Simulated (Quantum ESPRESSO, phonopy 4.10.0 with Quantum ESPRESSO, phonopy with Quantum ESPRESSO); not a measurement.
# CaO (Lime): two roads to the force constants, part 4 of 4

Do displaced supercells give the phonons of CaO (Lime) that linear response gives?

Quantum ESPRESSO 7.5; DFT LDA, scalar-relativistic, plane waves, PseudoDojo norm-conserving pseudopotentials.

So far. Step 9 (Zone-centre analysis): The rule moves no optical mode by more than 0.1 cm⁻¹. Step 12 (The LO-TO splitting (1 0 0)): The field moves one mode, from 291 to 571 cm⁻¹; the others stay. The relaxed cell has a = 4.704 Å (conventional setting).

### 16. Force constants by phonopy

Forces over shifts give the constants, and symmetry fills in the rest; only wavevectors that fit the supercell are exact.

This step: DFT LDA, scalar-relativistic, plane waves, PseudoDojo norm-conserving pseudopotentials (phonopy 4.10.0 with Quantum ESPRESSO 7.5).

Input file phonons.py:

```python
import numpy as np
from ase.io import read
from phonopy import Phonopy
from phonopy.structure.atoms import PhonopyAtoms

cell = PhonopyAtoms(symbols=['Ca', 'O'],
                    cell=[[-2.35206194, 0.0, 2.35206194], [0.0, 2.35206194, 2.35206194], [-2.35206194, 2.35206194, 0.0]],
                    scaled_positions=[[0.0, 0.0, 0.0], [0.5, 0.5, 0.5]])
ph = Phonopy(cell, supercell_matrix=np.diag([2, 2, 2]), primitive_matrix=np.eye(3))
ph.generate_displacements(distance=0.03)
n = len(ph.supercells_with_displacements)
print('displaced supercells:', n, 'of', len(ph.supercell), 'atoms')
forces = np.array([read(f'disp-{i + 1:03d}.out', format='espresso-out').get_forces() for i in range(n)])
ph.forces = forces - forces.mean(axis=1, keepdims=True)
ph.produce_force_constants()
ph.symmetrize_force_constants()
ph.run_mesh([2, 2, 2], is_gamma_center=True)
for q, w, f in zip(ph.mesh.qpoints, ph.mesh.weights, ph.mesh.frequencies):
    print('q', np.round(q, 4), 'weight', w, 'THz', np.round(f, 3))
ph.run_mesh([15, 15, 15], is_gamma_center=True)
ph.run_thermal_properties(temperatures=[100, 300, 600, 900], cutoff_frequency=0.05)
for t, F, S, C in zip(*ph.thermal_properties.thermal_properties):
    print(f'T {t:.0f} K  F {F:.3f} kJ/mol  S {S:.3f} J/K/mol  Cv {C:.3f} J/K/mol')
```

Started as:

```sh
$ python phonons.py
```

The program printed:

```text
displaced supercells: 2 of 16 atoms
q [0. 0. 0.] weight 1 THz [-0.     0.     0.     8.727  8.727  8.727]
q [-0.5  0.   0. ] weight 4 THz [ 5.689  5.689  9.736  9.736 11.51  14.615]
q [-0.5 -0.5  0. ] weight 3 THz [ 6.154  6.154  9.357  9.437  9.437 11.796]
T 100 K  F 10.458 kJ/mol  S 6.074 J/K/mol  Cv 15.074 J/K/mol
T 300 K  F 5.846 kJ/mol  S 39.035 J/K/mol  Cv 41.949 J/K/mol
T 600 K  F -11.028 kJ/mol  S 70.490 J/K/mol  Cv 47.698 J/K/mol
T 900 K  F -35.303 kJ/mol  S 90.103 J/K/mol  Cv 48.892 J/K/mol
```

Read from the output:

```
mean frequency                                                     : 300.6 cm⁻¹
Debye temperature (second moment)                                  : 586 K
logarithmic mean frequency                                         : 284.6 cm⁻¹
lowest frequency on the path                                       : 0 cm⁻¹
highest optical zone-centre mode (no LO-TO term)                   : 291.1 cm⁻¹
lowest optical zone-centre mode                                    : 291.1 cm⁻¹
lowest mode on the q mesh (acoustic ones at the zone centre apart) : 189.8 cm⁻¹
zero-point energy per atom                                         : 55.9 meV
vibrational entropy at 300 K                                       : 19.40 J/(mol atoms K)
```

No LO-TO term; unit eigenvectors of the mass-weighted matrix. Modes at Γ, with each element's share of the kinetic energy:

```tsv
mode	frequency (cm⁻¹)	symmetry	Ca %	O %
1	0.0	T1u	71	29
2	0.0	T1u	71	29
3	0.0	T1u	71	29
4	291.1	T1u	29	71
5	291.1	T1u	29	71
6	291.1	T1u	29	71
```

Frequencies (cm⁻¹) at each irreducible wavevector; negative means imaginary. Frequencies by wavevector:

```tsv
q (fractions)	star	mode 1	mode 2	mode 3	mode 4	mode 5	mode 6
0 0 0	1	0	0	0	291.1	291.1	291.1
-0.5 0 0	4	189.8	189.8	324.8	324.8	383.9	487.5
-0.5 -0.5 0	3	205.3	205.3	312.1	314.8	314.8	393.5
```

Phonopy, LO-TO term from ph.x's tensors. Phonon branches along the path, in cm⁻¹:

```tsv
point	branch 1	branch 2	branch 3	branch 4	branch 5	branch 6
Γ	0	0	0	291	291	571
halfway	162	162	239	319	319	499
X	205	205	312	315	315	394
halfway	204	231	310	315	328	389
U	201	281	299	314	363	378
jump to K	201	281	299	314	363	378
halfway	157	191	263	298	335	516
Γ	0	0	0	291	291	571
halfway	142	142	244	305	305	544
L	190	190	325	325	384	488
halfway	200	236	320	339	351	435
W	242	279	279	332	360	360
halfway	224	232	306	323	330	384
X	205	205	312	315	315	394
```

The phonon branches as a text plot (rows in cm⁻¹):

```
    559 |****                     **********
    536 |    *                   *          **
    512 |     *                 *             ***
    488 |      *               *                 ***
    464 |       *             *                     *
    440 |        *           *                       **
    417 |         **        *
    393 |           ***** **                     **    **     ***
    369 |                *****                  *  ***   *****
    345 |               **    ***              *     ****  ***
    321 |     ****************   **          ********************
    298 |*****    **    **** ****************           **  ***
    274 |       **       *  *   *            *          ****
    250 |      *        *    *              *          *  ****
    226 |              *      ** *                   ** **  ***
    202 |     *   ***********   * *        *      ******       **
    179 |    *  **           ***          *   *****
    155 |     **                ** *         *
    131 |   **                   **      * **
    107 |                         ***     *
     83 |  **                      *    **
     60 |  *                        *** *
     36 | *                          **
     12 |*                             *
         Γ           X  U|K            Γ         L        W     X
```

The phonon density of states has structure finer than the step of the table below, so its rows give means over 20 cm⁻¹, whole bins alone (the curve runs from -10 to 598 cm⁻¹). Peaks (cm⁻¹: height): Ca 196.3: 0.0306, 303.3: 0.0209; O 318.6: 0.0612.

Phonopy on the run's constants, 21x21x21 mesh, Gaussian sigma 4.3 cm-1. The phonon density of states by wavenumber; means over each step; values in 1/cm⁻¹/cell:

```tsv
wavenumber (cm⁻¹)	Ca	O
0	1.2e-5	3.9e-6
20	3.0e-5	1.0e-5
40	1.5e-4	5.4e-5
60	3.7e-4	1.3e-4
80	7.5e-4	2.5e-4
100	0.00123	3.7e-4
120	0.00215	5.6e-4
140	0.00367	7.5e-4
160	0.00699	0.00106
180	0.0167	0.00136
200	0.0278	0.00214
220	0.0160	0.00139
240	0.0109	9.6e-4
260	0.00905	8.9e-4
280	0.00687	0.00152
300	0.0160	0.0166
320	0.0148	0.0475
340	0.00602	0.0203
360	0.00337	0.0102
380	0.00112	0.00502
400	2.9e-4	0.00618
420	4.1e-4	0.00547
440	5.5e-4	0.00535
460	7.2e-4	0.00550
480	8.7e-4	0.00540
500	9.7e-4	0.00413
520	9.4e-4	0.00311
540	7.9e-4	0.00229
560	4.8e-4	0.00128
580	3.6e-5	9.0e-5
```

Harmonic thermodynamic functions per atom, summed by phonopy over a mesh off the zone centre; melting is ignored. Thermodynamic functions:

```tsv
T (K)	F_vib (meV/atom)	S (J/mol-atom/K)	C_V (J/mol-atom/K)
0	55.9	0	0
50	55.86	0.357	1.296
100	55.09	3.035	7.547
200	47.54	11.65	17.06
300	31.31	19.4	20.84
400	7.86	25.65	22.49
500	-21.46	30.76	23.32
600	-55.63	35.06	23.8
700	-93.93	38.76	24.09
800	-135.8	41.99	24.29
900	-180.8	44.85	24.42
1000	-228.7	47.43	24.52
```

The path and the densities of states were interpolated afterwards from the same force constants, with ph.x's ε∞ and Born charges for the LO-TO term.

### 17. Side by side: QE ph.x and QE displaced cells

Worked out from the results:

| Property | Result |
| --- | --- |
| root-mean-square difference | 0.14 cm⁻¹ |
| largest difference | 0.21 cm⁻¹ |
| root-mean-square difference on the path | 0.1 cm⁻¹ |
| largest difference on the path | 0.3 cm⁻¹ |

The 12 of 15 modes that differ most. Frequencies side by side:

```tsv
q (reciprocal lattice)	mode	QE ph.x (cm⁻¹)	QE displaced cells (cm⁻¹)
0 0 0	4	290.9	291.1
0 0 0	5	290.9	291.1
0 0 0	6	290.9	291.1
0 0 -0.5	1	189.7	189.8
0 0 -0.5	2	189.7	189.8
0 0 -0.5	3	324.6	324.8
0 0 -0.5	4	324.6	324.8
0 0 -0.5	6	487.4	487.5
0 -0.5 -0.5	1	205.3	205.3
0 -0.5 -0.5	3	312	312.1
0 -0.5 -0.5	4	314.6	314.8
0 -0.5 -0.5	5	314.6	314.8
```

The two runs side by side. Further quantities:

```tsv
quantity	QE ph.x	QE displaced cells
CPU time (s, shared host)	1200	2200
```

The interpolated bands of the two lie on top of each other.

At the solved wavevectors the largest difference (acoustic modes at Γ apart) is 0.04 % of the highest mode.

### 18. Results

| Item | Value |
| --- | --- |
| space group after relaxation | Fm-3m |
| volume per atom | 13.0 Å³ |
| gap on the k-mesh | 3.45 eV |
| highest optical zone-centre mode (no LO-TO term) | 290.9 cm⁻¹ |
| highest mode moved by the LO-TO term | 571.3 cm⁻¹ |
| mean high-frequency dielectric constant | 3.87 |
| largest Born charge in size (third of the trace) | 2.38 e |
| mean static dielectric constant | 14.9 |
| q mesh | 2×2×2 |
| lowest mode on the q mesh (acoustic ones at the zone centre apart) | 189.7 cm⁻¹ |
| zero-point energy per atom | 55.9 meV |
| heat capacity at 300 K | 20.8 J/(mol atoms K) |
| vibrational entropy at 300 K | 19.4 J/(mol atoms K) |
| imaginary modes on the q mesh | none |

QE ph.x and QE displaced cells agree to 0.21 cm⁻¹ (0.04 % of the highest mode compared) on all solved modes but the acoustic ones at Γ, without the LO-TO term. CaO (Lime) is dynamically stable on the 2×2×2 mesh; its spectrum reaches 571 cm⁻¹. At the LDA level the optical modes of CaO (Lime) at the zone centre (no LO-TO term) lie at 291 cm⁻¹. Along the directions run, the highest mode that the macroscopic field moves lies at 571 cm⁻¹. Lattice motion raises the mean dielectric constant from 3.869 to 14.92. The Born charge of Ca is 2.379 e against a formal charge of +2, somewhat above it. The Lyddane-Sachs-Teller relation holds: (ωLO/ωTO)² is 3.86 and ε₀/ε∞ is 3.86. These are harmonic frequencies at zero temperature: anharmonic shifts and linewidths and thermal expansion are left out. The q mesh stands for a supercell only 6.7 Å across, so branches between the solved wavevectors are rough.

Wall times in the study that this comes from, which may hold more runs than are used here (LDA, CaO), on shared hosts:

| program | run | atoms | k-mesh | cutoff | q-mesh | supercell | hardware | runs | wall time |
| --- | --- | --- | --- | --- | --- | --- | --- | --- | --- |
| Quantum ESPRESSO's pw.x | SCF | 2 | 6×6×6 | 84 Ry | – | – | 4 MPI ranks of Arm Neoverse V1 | 1 | 2.9 s |
| Quantum ESPRESSO's pw.x | cell relaxation | 2 | 8×8×8 | 101 Ry | – | – | 4 MPI ranks of Arm Neoverse V1 | 1 | 42 s |
| Quantum ESPRESSO's pw.x | SCF | 2 | 8×8×8 | 84 Ry | – | – | 4 MPI ranks of Arm Neoverse V1 | 1 | 9.9 s |
| Quantum ESPRESSO's ph.x | phonons by linear response | 2 | 8×8×8 | 84 Ry | 2×2×2 | – | 4 MPI ranks of Arm Neoverse V1 | 1 | 5 min |
| Quantum ESPRESSO's q2r.x | real-space force constants | 2 | 8×8×8 | 84 Ry | 2×2×2 | – | 1 thread of Arm Neoverse V1 | 1 | 0.47 s |
| Quantum ESPRESSO's matdyn.x | phonon dispersion | 2 | 8×8×8 | 84 Ry | 2×2×2 | – | 1 thread of Arm Neoverse V1 | 3 | 0.48 to 0.5 s each |
| Quantum ESPRESSO's matdyn.x | phonon density of states | 2 | 8×8×8 | 84 Ry | 2×2×2 | – | 1 thread of Arm Neoverse V1 | 1 | 7.1 s |
| Quantum ESPRESSO's dynmat.x | zone-centre modes, IR and Raman | 2 | 8×8×8 | 84 Ry | – | – | 1 thread of Arm Neoverse V1 | 3 | 0.45 to 0.47 s each |
| Quantum ESPRESSO's pw.x | SCF | 16 in the unit cell | 4×4×4 | 84 Ry | – | 2×2×2 | 1 thread of Arm Neoverse V1 | 2 | 19 min each |

Each time is that of one step. Some steps read the files of earlier runs, which need not all be listed here.

[Host names and launcher messages were left out of these logs when they were recorded.]

[Logs are printed without paths, hosts, clocks, repeated set-up lines and the standing remarks that a program may print on its own settings, such as how far it seeks lower states.]

[Hosts, paths, dates, database ids (printed as entryN), source tags and the programs' standing remarks are cut or masked in the printed files.]
